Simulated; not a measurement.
# Angle-resolved view of trilayer T-CdI2, part 3 of 3

Wanted: the bands by layer, the work function or ionisation potential, and valence spectra of trilayer T-CdI2. Spin–orbit coupling is left out of the bands unless a step names it.

DFT, PBE, plane-wave PAW, default files, scalar-relativistic.

So far, gap on the k-mesh (eV): step 2 (the crystal that the slab is cut from) 2.40.

### 5. Density and potential on the grid

The density, the localisation function and the potential are written on the grid, to look at the bonding.

Contents of input.yaml:

```yaml
crystal:
  lattice:
    - [4.2440000002, 0.0, 0.0]
    - [-2.1220000001, 3.6754118138, 0.0]
    - [0.0, 0.0, 32.1365256]
  atoms:
    - { symbol: I, position: [0.3333333333, 0.6666666667, 0.766841642] }
    - { symbol: Cd, position: [0.0, 0.0, 0.7128186271] }
    - { symbol: I, position: [0.6666666667, 0.3333333333, 0.6589282458] }
    - { symbol: I, position: [0.3333333333, 0.6666666667, 0.5538329081] }
    - { symbol: Cd, position: [0.0, 0.0, 0.5] }
    - { symbol: I, position: [0.6666666667, 0.3333333333, 0.4461670919] }
    - { symbol: I, position: [0.3333333333, 0.6666666667, 0.3410717542] }
    - { symbol: Cd, position: [0.0, 0.0, 0.2871813729] }
    - { symbol: I, position: [0.6666666667, 0.3333333333, 0.233158358] }
kpoints:
  mp_grid: { grid: [6, 6, 1] }
scf:
  occupations: { method: fermi_dirac, width: 0.02 }
  n_extra_bands: 9
hamiltonian:
  xc: pbe
  pseudopotentials: { kind: paw }
output:
  forces: true
  write_density: true
  write_potential: true
  elf: true
  volumetric_format: npy
```

Launch:

```
> dft run input.yaml --threads 4 --pin off --max-ram 14336MiB --backend cpu --events-out ev --progress --plain --runs-dir out
```

Numbers of over 12 decimals in the logs are rounded to 6 here.

Log:

```text
[...]
Crystal: 9 atoms, lattice volume = 501.280 Å³
Basis set: ecut = 420 eV, 9737 PW (Γ), exchange–correlation on 60×60×432 points (8 copies of the dense FFT grid, shifted against one another)
Bands: 90, of which v1, the nominal top of the filled ones, is band 81 counted from 1 (80 counted from 0)
Symmetry: 12 space group operations
[...]
k-points: 7 of 36
[...]
SCF iter   1: F=—  HF=-69845.997019 eV  |F-HF|=—  |Δ(HF+E_count)|=         —  Δρ=5.76e-4  dr2=1.78e-3  ethr=1.77e-3  ⟨swp⟩=11.3  Hψ=2994  notcnv=0  defer=1
[...]
SCF iter   8: F=-69846.000084 eV  HF=-69846.000084 eV  |F-HF|=1.88e-8  |Δ(HF+E_count)|=   3.79e-8  Δρ=1.74e-6  dr2=2.68e-8  ethr=6.17e-11  ⟨swp⟩=17.3  Hψ=4832  notcnv=0
SCF 1 converged in 8 iterations: F = -69846.000084 eV  dr2 = 2.68e-8
[...]
SCF converged after 8 iterations
Free energy (F): -69846.000084 eV
[...]
Internal energy: -69846.000084 eV  (E = F + TS)
E sigma→0 (E₀):  -69846.000084 eV
Fermi energy:    2.924152 eV
[...]
--- Forces (eV/Å), atoms counted from 1 ---
  atom   1  I      0.00000000     0.00000000     0.09786163
  atom   2  Cd     0.00000000    -0.00000000     0.02957505
  atom   3  I     -0.00000000    -0.00000000     0.01446305
  atom   4  I     -0.00000000     0.00000000     0.00011989
  atom   5  Cd     0.00000000    -0.00000000     0.00000000
  atom   6  I      0.00000000    -0.00000000    -0.00011989
  atom   7  I      0.00000000     0.00000000    -0.01446305
  atom   8  Cd    -0.00000000     0.00000000    -0.02957505
  atom   9  I     -0.00000000    -0.00000000    -0.09786163
  max |Σ_I F_I| component: 2.53e-18 eV/Å
--- Band table (eV; the first three rows and the last of 7) ---
  k-point 0: bands = [... 77 lower, 1.6990, 1.6990, 1.7373, 1.7373, 4.3249, 4.7090, 5.1565, 6.2448, ... 5 higher]
  k-point 1: bands = [... 77 lower, 1.5443, 1.5793, 1.6748, 1.7389, 4.9738, 5.0834, 5.2238, 6.8584, ... 5 higher]
  k-point 2: bands = [... 77 lower, 1.4185, 1.4432, 1.5454, 1.6414, 4.3727, 4.5919, 4.7841, 6.8020, ... 5 higher]
  k-point 6: bands = [... 77 lower, 1.0869, 1.0869, 1.3738, 1.3738, 4.4734, 4.7591, 5.0496, 7.3823, ... 5 higher]
```

Elapsed: 5.4 s, on 4 threads of Arm Neoverse V2, shared host; peak memory 1.3 GiB; 21 s of CPU time.

ELF in the ca plane at fractional y = 0.000, with atoms of Cd within 0.2 Å of it. It is the smooth field of the valence electrons, not physical close to the nuclei.

Ten even steps from '0' (0.00) to '9' (0.84), each cell a mean:
```
00000000000000000000012588631100000000011358
00000000000000000011111355421111000001111235
00000000000000001345542122113554200024553212
00000000000000024678875211146887510147887421
00000000000000136788887311268888720168888631
00000000000000146888887411368888720268888731
00000000000000135788886311257888620158888621
00000000000000013567763111125676410136775311
00000000000000000123321233212332100012332123
00000000000000000000112466521100000000011246
00000000000000000000013699731100000000001369
```
Columns run along c (16.0 Å, from fractional 0.01 to 0.51 of the cell), rows up along a (4.2 Å). Atoms in or near the plane, at fractional coordinates: Cd at (0.50, 0.00), Cd at (0.29, 0.00).

Valence density in the ca plane at fractional y = 0.000, with atoms of Cd within 0.2 Å of it. It is the smooth field of the valence electrons, not physical close to the nuclei.

Ten steps, logarithmic in the rise over the least value, from '0' (0 e/Å³) to '9' (22 e/Å³), each cell a mean:
```
00000000000000000000002699731000000000001379
00000000000000000000001466421000000000001246
00000000000000000000011122111000000000001112
00000000000000000001111000011111000000111100
00000000000000000011111000011111000001111100
00000000000000000011111000011111000001111100
00000000000000000011111000011111000001111100
00000000000000000001111111111110000000111111
00000000000000000000001234311000000000001124
00000000000000000000002578631000000000001258
00000000000000000000013799841000000000001479
```
Columns run along c (16.0 Å, from fractional 0.01 to 0.51 of the cell), rows up along a (4.2 Å). Atoms in or near the plane, at fractional coordinates: Cd at (0.50, 0.00), Cd at (0.29, 0.00).

Electrostatic potential energy in the ca plane at fractional y = 0.000, with atoms of Cd within 0.2 Å of it. With pseudopotentials it is smooth inside the atoms' cores, unlike the true potential.

Values in eV, 6 rows by 16 columns, each cell a mean:
```
  8   8   8   8   8   8   7   5 -14 -19   2   7   8   7   4 -17
  8   8   8   8   8   8   7   5   1  -1   4   6   7   6   5   0
  8   8   8   8   8   8   5   2   5   6   2   4   7   4   2   5
  8   8   8   8   8   8   6   2   5   5   3   4   7   5   3   5
  8   8   8   8   8   8   7   5  -3  -7   4   7   8   7   5  -5
  8   8   8   8   8   8   8   5 -16 -21   1   7   8   7   3 -19
```
Columns run along c (16.0 Å, from fractional 0.01 to 0.51 of the cell; values clipped at the 3rd and 97th percentile), rows up along a (4.2 Å). Atoms in or near the plane, at fractional coordinates: Cd at (0.50, 0.00), Cd at (0.29, 0.00).

### 6. What came out

```yaml
ionisation_potential: 6.26 eV
electron_affinity_kohn_sham: 3.91 eV
cd_4d_centre_of_the_filled_part_above_minus_10_ev_from_the_plotted_curve_middle: -7.32 eV
```

What this shows: The valence top of trilayer T-CdI2 lies 6.26 eV below the vacuum and the lowest empty level 3.91 eV. The gap on the path is indirect, from a point between Γ and M to M. At 21.2 eV the valence spectrum has its highest listed peaks within 9.95 eV at 0.6 eV (I 5p), 3.6 eV (I 5p) and 7.4 eV (Cd 4d). At 1486.7 eV the valence spectrum has its highest listed peak within 13 eV at 7.4 eV (Cd 4d). The shell named is the one with most of the intensity, cross sections included, not always the one with most states there. In the main run, from 1486.7 eV towards hard X-rays the I 5s share grows by 18 points, as its cross section falls more slowly with photon energy than those of the shells it gains on. The in-plane lattice is the parent's, not this functional's own, and band edges are sensitive to such strain. Semilocal functionals put filled localised shells such as Cd 4d too near the top of the filled states. Spin–orbit coupling is left out, which matters for the heavy atoms here. The affinity uses the Kohn–Sham gap, which is too small, so the true affinity is lower and the true ionisation potential usually higher.

[Logs are printed without paths, hosts, clocks, repeated set-up lines and the standing remarks that a program may print on its own settings, such as how far it seeks lower states.]

[Hosts, paths, dates, database ids (printed as entryN), source tags and the programs' standing remarks are cut or masked in the printed files.]

[Maps of the electrostatic potential energy from the program leave out the sawtooth potential of an applied field or a dipole correction, so their vacuum need not be flat; work functions include it.]
